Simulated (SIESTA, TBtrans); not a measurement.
## 1,2-ethanediamine between adatoms on two Au(111) faces, 3 x 3 cell: electron transport, first of a series

The experiment to be met: break-junction conductances of alkanediamines with 2 to 8 carbon atoms on gold decay with β = 0.91 ± 0.03 per methylene group (Single-molecule circuits with well-defined molecular conductance (2006), arXiv cond-mat/0603281). How does the conductance change along a series of junctions, the first being 1,2-ethanediamine between adatoms on two Au(111) faces, 3 x 3 cell? The current runs along the third cell vector; the first and last atoms are layers of the leads.

Method: PBE, numerical atomic orbitals (SZP), PseudoDojo norm-conserving files converted to PSML; Green functions with half-infinite leads, in the first sound run; inputs show where later runs differ, in SIESTA 5.4.2 and TBtrans 5.4.2.

## Step 1: Set-up

The cell holds 86 atoms: 74 Au, 2 N, 8 H and 2 C. Cell: a = 8.846 Å, b = 8.846 Å, c = 28.727 Å, α = 90.0°, β = 90.0°, γ = 60.0°. Regions: left electrode layer, 27 atoms (27 Au); scattering region, 32 atoms (20 Au, 2 N, 8 H and 2 C); right electrode layer, 27 atoms (27 Au). The structure's axis is c.

As a file:

```cif
data_structure
_symmetry_space_group_name_H-M 'P 1'
_symmetry_Int_Tables_number 1
_cell_length_a 8.8459
_cell_length_b 8.8459
_cell_length_c 28.7266
_cell_angle_alpha 90.000
_cell_angle_beta 90.000
_cell_angle_gamma 60.000
_cell_volume 1946.70
loop_
_atom_site_label
_atom_site_type_symbol
_atom_site_fract_x
_atom_site_fract_y
_atom_site_fract_z
_atom_site_occupancy
Au1 Au 0.00000 0.00000 0.04190 1
Au2 Au 0.00000 0.33333 0.04190 1
Au3 Au 0.00000 0.66667 0.04190 1
Au4 Au 0.33333 0.00000 0.04190 1
Au5 Au 0.33333 0.33333 0.04190 1
Au6 Au 0.33333 0.66667 0.04190 1
Au7 Au 0.66667 0.00000 0.04190 1
Au8 Au 0.66667 0.33333 0.04190 1
Au9 Au 0.66667 0.66667 0.04190 1
Au10 Au 0.11111 0.11111 0.12571 1
Au11 Au 0.11111 0.44444 0.12571 1
Au12 Au 0.11111 0.77778 0.12571 1
Au13 Au 0.44444 0.11111 0.12571 1
Au14 Au 0.44444 0.44444 0.12571 1
Au15 Au 0.44444 0.77778 0.12571 1
Au16 Au 0.77778 0.11111 0.12571 1
Au17 Au 0.77778 0.44444 0.12571 1
Au18 Au 0.77778 0.77778 0.12571 1
Au19 Au 0.22222 0.22222 0.20952 1
Au20 Au 0.22222 0.55556 0.20952 1
Au21 Au 0.22222 0.88889 0.20952 1
Au22 Au 0.55556 0.22222 0.20952 1
Au23 Au 0.55556 0.55556 0.20952 1
Au24 Au 0.55556 0.88889 0.20952 1
Au25 Au 0.88889 0.22222 0.20952 1
Au26 Au 0.88889 0.55556 0.20952 1
Au27 Au 0.88889 0.88889 0.20952 1
Au28 Au 0.33333 0.33333 0.28495 1
N29 N 0.30025 0.30025 0.35266 1
H30 H 0.16823 0.35217 0.35411 1
H31 H 0.35218 0.16823 0.35411 1
H32 H 0.30107 0.50039 0.39096 1
H33 H 0.50039 0.30107 0.39096 1
C34 C 0.35841 0.35842 0.39297 1
C35 C 0.30825 0.30825 0.43941 1
H36 H 0.36559 0.16628 0.44143 1
H37 H 0.16628 0.36560 0.44143 1
H38 H 0.49844 0.31449 0.47827 1
H39 H 0.31449 0.49844 0.47827 1
N40 N 0.36642 0.36642 0.47972 1
Au41 Au 0.33333 0.33333 0.54743 1
Au42 Au 0.11111 0.11111 0.62286 1
Au43 Au 0.11111 0.44444 0.62286 1
Au44 Au 0.11111 0.77778 0.62286 1
Au45 Au 0.44444 0.11111 0.62286 1
Au46 Au 0.44444 0.44444 0.62286 1
Au47 Au 0.44444 0.77778 0.62286 1
Au48 Au 0.77778 0.11111 0.62286 1
Au49 Au 0.77778 0.44444 0.62286 1
Au50 Au 0.77778 0.77778 0.62286 1
Au51 Au 0.22222 0.22222 0.70667 1
Au52 Au 0.22222 0.55556 0.70667 1
Au53 Au 0.22222 0.88889 0.70667 1
Au54 Au 0.55556 0.22222 0.70667 1
Au55 Au 0.55556 0.55556 0.70667 1
Au56 Au 0.55556 0.88889 0.70667 1
Au57 Au 0.88889 0.22222 0.70667 1
Au58 Au 0.88889 0.55556 0.70667 1
Au59 Au 0.88889 0.88889 0.70667 1
Au60 Au 0.00000 0.00000 0.79048 1
Au61 Au 0.00000 0.33333 0.79048 1
Au62 Au 0.00000 0.66667 0.79048 1
Au63 Au 0.33333 0.00000 0.79048 1
Au64 Au 0.33333 0.33333 0.79048 1
Au65 Au 0.33333 0.66667 0.79048 1
Au66 Au 0.66667 0.00000 0.79048 1
Au67 Au 0.66667 0.33333 0.79048 1
Au68 Au 0.66667 0.66667 0.79048 1
Au69 Au 0.11111 0.11111 0.87429 1
Au70 Au 0.11111 0.44444 0.87429 1
Au71 Au 0.11111 0.77778 0.87429 1
Au72 Au 0.44444 0.11111 0.87429 1
Au73 Au 0.44444 0.44444 0.87429 1
Au74 Au 0.44444 0.77778 0.87429 1
Au75 Au 0.77778 0.11111 0.87429 1
Au76 Au 0.77778 0.44444 0.87429 1
Au77 Au 0.77778 0.77778 0.87429 1
Au78 Au 0.22222 0.22222 0.95810 1
Au79 Au 0.22222 0.55556 0.95810 1
Au80 Au 0.22222 0.88889 0.95810 1
Au81 Au 0.55556 0.22222 0.95810 1
Au82 Au 0.55556 0.55556 0.95810 1
Au83 Au 0.55556 0.88889 0.95810 1
Au84 Au 0.88889 0.22222 0.95810 1
Au85 Au 0.88889 0.55556 0.95810 1
Au86 Au 0.88889 0.88889 0.95810 1
```

## Step 2: The electrode

The half-infinite leads enter through self-energies, which come from the Hamiltonian of one bulk principal layer. This run also gives the lead's Fermi level, to which the junction is matched.

The input, ELEC.fdf:

```
SystemLabel ELEC
NumberOfAtoms 27
NumberOfSpecies 4
%block ChemicalSpeciesLabel
  1 79 Au
  2 7 N
  3 1 H
  4 6 C
%endblock ChemicalSpeciesLabel
LatticeConstant 1.0 Ang
%block LatticeVectors
  8.845906 0.000000 0.000000
  4.422953 7.660779 0.000000
  0.000000 0.000000 7.222652
%endblock LatticeVectors
AtomicCoordinatesFormat Ang
%block AtomicCoordinatesAndAtomicSpecies
  0.000000 0.000000 1.203775 1
  1.474318 2.553593 1.203775 1
  2.948635 5.107186 1.203775 1
  2.948635 0.000000 1.203775 1
  4.422953 2.553593 1.203775 1
  5.897271 5.107186 1.203775 1
  5.897271 0.000000 1.203775 1
  7.371588 2.553593 1.203775 1
  8.845906 5.107186 1.203775 1
  1.474318 0.851198 3.611326 1
  2.948635 3.404791 3.611326 1
  4.422953 5.958384 3.611326 1
  4.422953 0.851198 3.611326 1
  5.897271 3.404791 3.611326 1
  7.371588 5.958384 3.611326 1
  7.371588 0.851198 3.611326 1
  8.845906 3.404791 3.611326 1
  10.320223 5.958384 3.611326 1
  2.948635 1.702395 6.018877 1
  4.422953 4.255988 6.018877 1
  5.897271 6.809581 6.018877 1
  5.897271 1.702395 6.018877 1
  7.371588 4.255988 6.018877 1
  8.845906 6.809581 6.018877 1
  8.845906 1.702395 6.018877 1
  10.320223 4.255988 6.018877 1
  11.794541 6.809581 6.018877 1
%endblock AtomicCoordinatesAndAtomicSpecies
XC.Functional GGA
XC.Authors PBE
PAO.BasisSize SZP
PAO.EnergyShift 0.01 Ry
PAO.SplitNorm 0.15
Mesh.Cutoff 300 Ry
ElectronicTemperature 300 K
Spin non-polarized
MaxSCFIterations 200
SCF.MustConverge true
SCF.DM.Tolerance 0.0001
SCF.H.Tolerance 0.001 eV
SCF.Mixer.Method Pulay
SCF.Mixer.Weight 0.05
SCF.Mixer.History 10
WriteMullikenPop 1
%block kgrid.MonkhorstPack
  4 0 0 0.0
  0 4 0 0.0
  0 0 14 0.0
%endblock kgrid.MonkhorstPack
Diag.ParallelOverK true
TS.HS.Save true
TS.DE.Save true
```

Launch:

```sh
> OMP_NUM_THREADS=1 mpirun -n 4 siesta ELEC.fdf > s0.lead.out
```

Output:

```text
[set-up: chosen lines alone; mixer, timer, moment and ruler lines and repeats of a warning are left out throughout]
                           *  WELCOME TO SIESTA  *
reinit: Reading from file ELEC.fdf
reinit: System Label: ELEC
Semicore shell(s) with  8 electrons included in the valence for Au
%block PAO.Basis                 # Define Basis set
# WARNING: This information might be incomplete!
Au                    5                    # Species label, number of l-shells
 n=5   0   1                         # n, l, Nzeta
   2.437
   1.000
 n=6   0   1                         # n, l, Nzeta
   6.130
   1.000
 n=5   1   1                         # n, l, Nzeta
   2.867
   1.000
 n=6   1   1                         # n, l, Nzeta
   6.130
   1.000
 n=5   2   1                         # n, l, Nzeta
   4.668
   1.000
N                     2                    # Species label, number of l-shells
 n=2   0   1                         # n, l, Nzeta
   3.944
   1.000
 n=2   1   1 P   1                   # n, l, Nzeta, Polarization, NzetaPol
   4.781
   1.000
H                     1                    # Species label, number of l-shells
 n=1   0   1 P   1                   # n, l, Nzeta, Polarization, NzetaPol
   5.233
   1.000
C                     2                    # Species label, number of l-shells
 n=2   0   1                         # n, l, Nzeta
   4.484
   1.000
 n=2   1   1 P   1                   # n, l, Nzeta, Polarization, NzetaPol
   5.436
   1.000
%endblock PAO.Basis
siesta: System type = bulk
initatomlists: Number of atoms, orbitals, and projectors:     27   351   675
redata: Spin configuration                          = none
redata: Mesh Cutoff                                 =   300.0000 Ry
redata: Max. number of SCF Iter                     =      200
Total number of electrons:   513.000000
siesta: k-grid: Number of k-points = 124
Attempting to read DM from file... Failed...
InitMesh: MESH = 80 x 80 x 80 = 512000
InitMesh: Mesh cutoff (required, used) =   300.000   301.395 Ry
[...]
iscf     Eharris(eV)        E_KS(eV)     FreeEng(eV)     dDmax    Ef(eV) dHmax(eV)
   scf:    1  -108772.915080  -108799.090424  -108799.135051  0.650392  0.747844  9.307955
   scf:    2  -108811.321723  -108805.261930  -108805.305933  0.013012  0.534540  8.534990
   scf:    3  -108856.224776  -108837.145332  -108837.162608  0.133346 -1.462137  0.081514
   scf:    4  -108837.079736  -108837.116611  -108837.133730  0.003379 -1.516342  0.166145
   scf:    5  -108837.171410  -108837.149587  -108837.167488  0.004017 -1.531061  0.020021
   scf:    6  -108837.139323  -108837.145418  -108837.163491  0.001643 -1.520263  0.072631
   scf:    7  -108837.152718  -108837.149563  -108837.167436  0.001183 -1.525768  0.013930
   scf:    8  -108837.149671  -108837.149618  -108837.167474  0.000076 -1.523349  0.016463
   scf:    9  -108837.149823  -108837.149726  -108837.167563  0.000122 -1.525041  0.008259
   scf:   10  -108837.149803  -108837.149768  -108837.167591  0.000100 -1.526235  0.001809
mix: Pulay -- inversion failed, > SVD [rank/size] 3 / 9
   scf:   11  -108837.149772  -108837.149770  -108837.167593  0.000029 -1.526548  0.000104
SCF Convergence by DM+H criterion
max |DM_out - DM_in|         :     0.0000289731
max |H_out - H_in|      (eV) :     0.0001043294
SCF cycle converged after 11 iterations
[...]
siesta: E_KS(eV) =          -108837.1498
[...]
Max    0.006503    constrained
[...]
siesta: Final energy (eV):
siesta:  Band Struct. =  -16987.882760
siesta:       Kinetic =   31080.324131
siesta:       Hartree =   19875.090837
siesta:         Edftu =       0.000000
siesta:       Eso     =       0.000000
siesta:    Ext. field =       0.000000
siesta:         Exch. =  -17991.183985
siesta:         Corr. =   -1112.932795
siesta:     Bulk bias =       0.000000
siesta:   Exch.-corr. =  -19104.116780
siesta:  Ion-electron =  -74118.890487
siesta:       Ion-ion =  -66569.557471
siesta:       Ekinion =       0.000000
siesta: D3 dispersion =       0.000000
siesta:         Total = -108837.149770
siesta:         Fermi =      -1.526548
[...]
WARNING: BASIS_ENTHALPY and BASIS_HARRIS_ENTHALPY files are deprecated. They will be removed in future releases.
[...]
Mulliken Atomic Populations:
Atom #   charge [q] valence [e]  Species
     1    -0.000031   19.000031  Au
     2     0.000016   18.999984  Au
     3     0.000016   18.999984  Au
     4     0.000016   18.999984  Au
     5    -0.000019   19.000019  Au
     6     0.000016   18.999984  Au
     7     0.000016   18.999984  Au
     8     0.000016   18.999984  Au
     9    -0.000039   19.000039  Au
    10    -0.000008   19.000008  Au
    11     0.000003   18.999997  Au
    12    -0.000008   19.000008  Au
    13     0.000004   18.999996  Au
    14     0.000003   18.999997  Au
    15     0.000002   18.999998  Au
    16    -0.000008   19.000008  Au
    17     0.000002   18.999998  Au
    18     0.000002   18.999998  Au
    19    -0.000005   19.000005  Au
    20    -0.000005   19.000005  Au
    21     0.000001   18.999999  Au
    22    -0.000005   19.000005  Au
    23     0.000005   18.999995  Au
    24     0.000005   18.999995  Au
    25     0.000001   18.999999  Au
    26     0.000005   18.999995  Au
    27     0.000001   18.999999  Au
--------------------
 Total    -0.000000
[...]
Job completed
Job completed
```

Run time: 76 s. Hardware: 4 MPI ranks of Arm Neoverse V1, shared host; peak memory 0.91 GiB.

This step gave:

```yaml
free_energy: -108837.1676 eV
fermi_energy: -1.527 eV
orbitals: 351
largest_coupling_past_the_next_principal_layer: 0 eV
```

SIESTA lists orbital radii in bohr. The longest on the lead's atoms, 6.13 bohr, is 3.24 Å, so two such orbitals overlap up to 6.49 Å; the nearest atoms of layers two apart are 9.78 Å apart. The projectors of the pseudopotentials let the Hamiltonian reach a little farther than the overlap.

A principal layer may touch only the next one. The stored Hamiltonian has no element past the next layer.

(Part 1 of 3 ends here.)

[Logs are printed without paths, hosts, clocks, repeated set-up lines and the standing remarks that a program may print on its own settings, such as how far it seeks lower states.]

[Hosts, paths, dates, database ids (printed as entryN), source tags and the programs' standing remarks are cut or masked in the printed files.]

[The hand estimate by Mott's formula is printed only where it lies within 25 % of the full integral.]
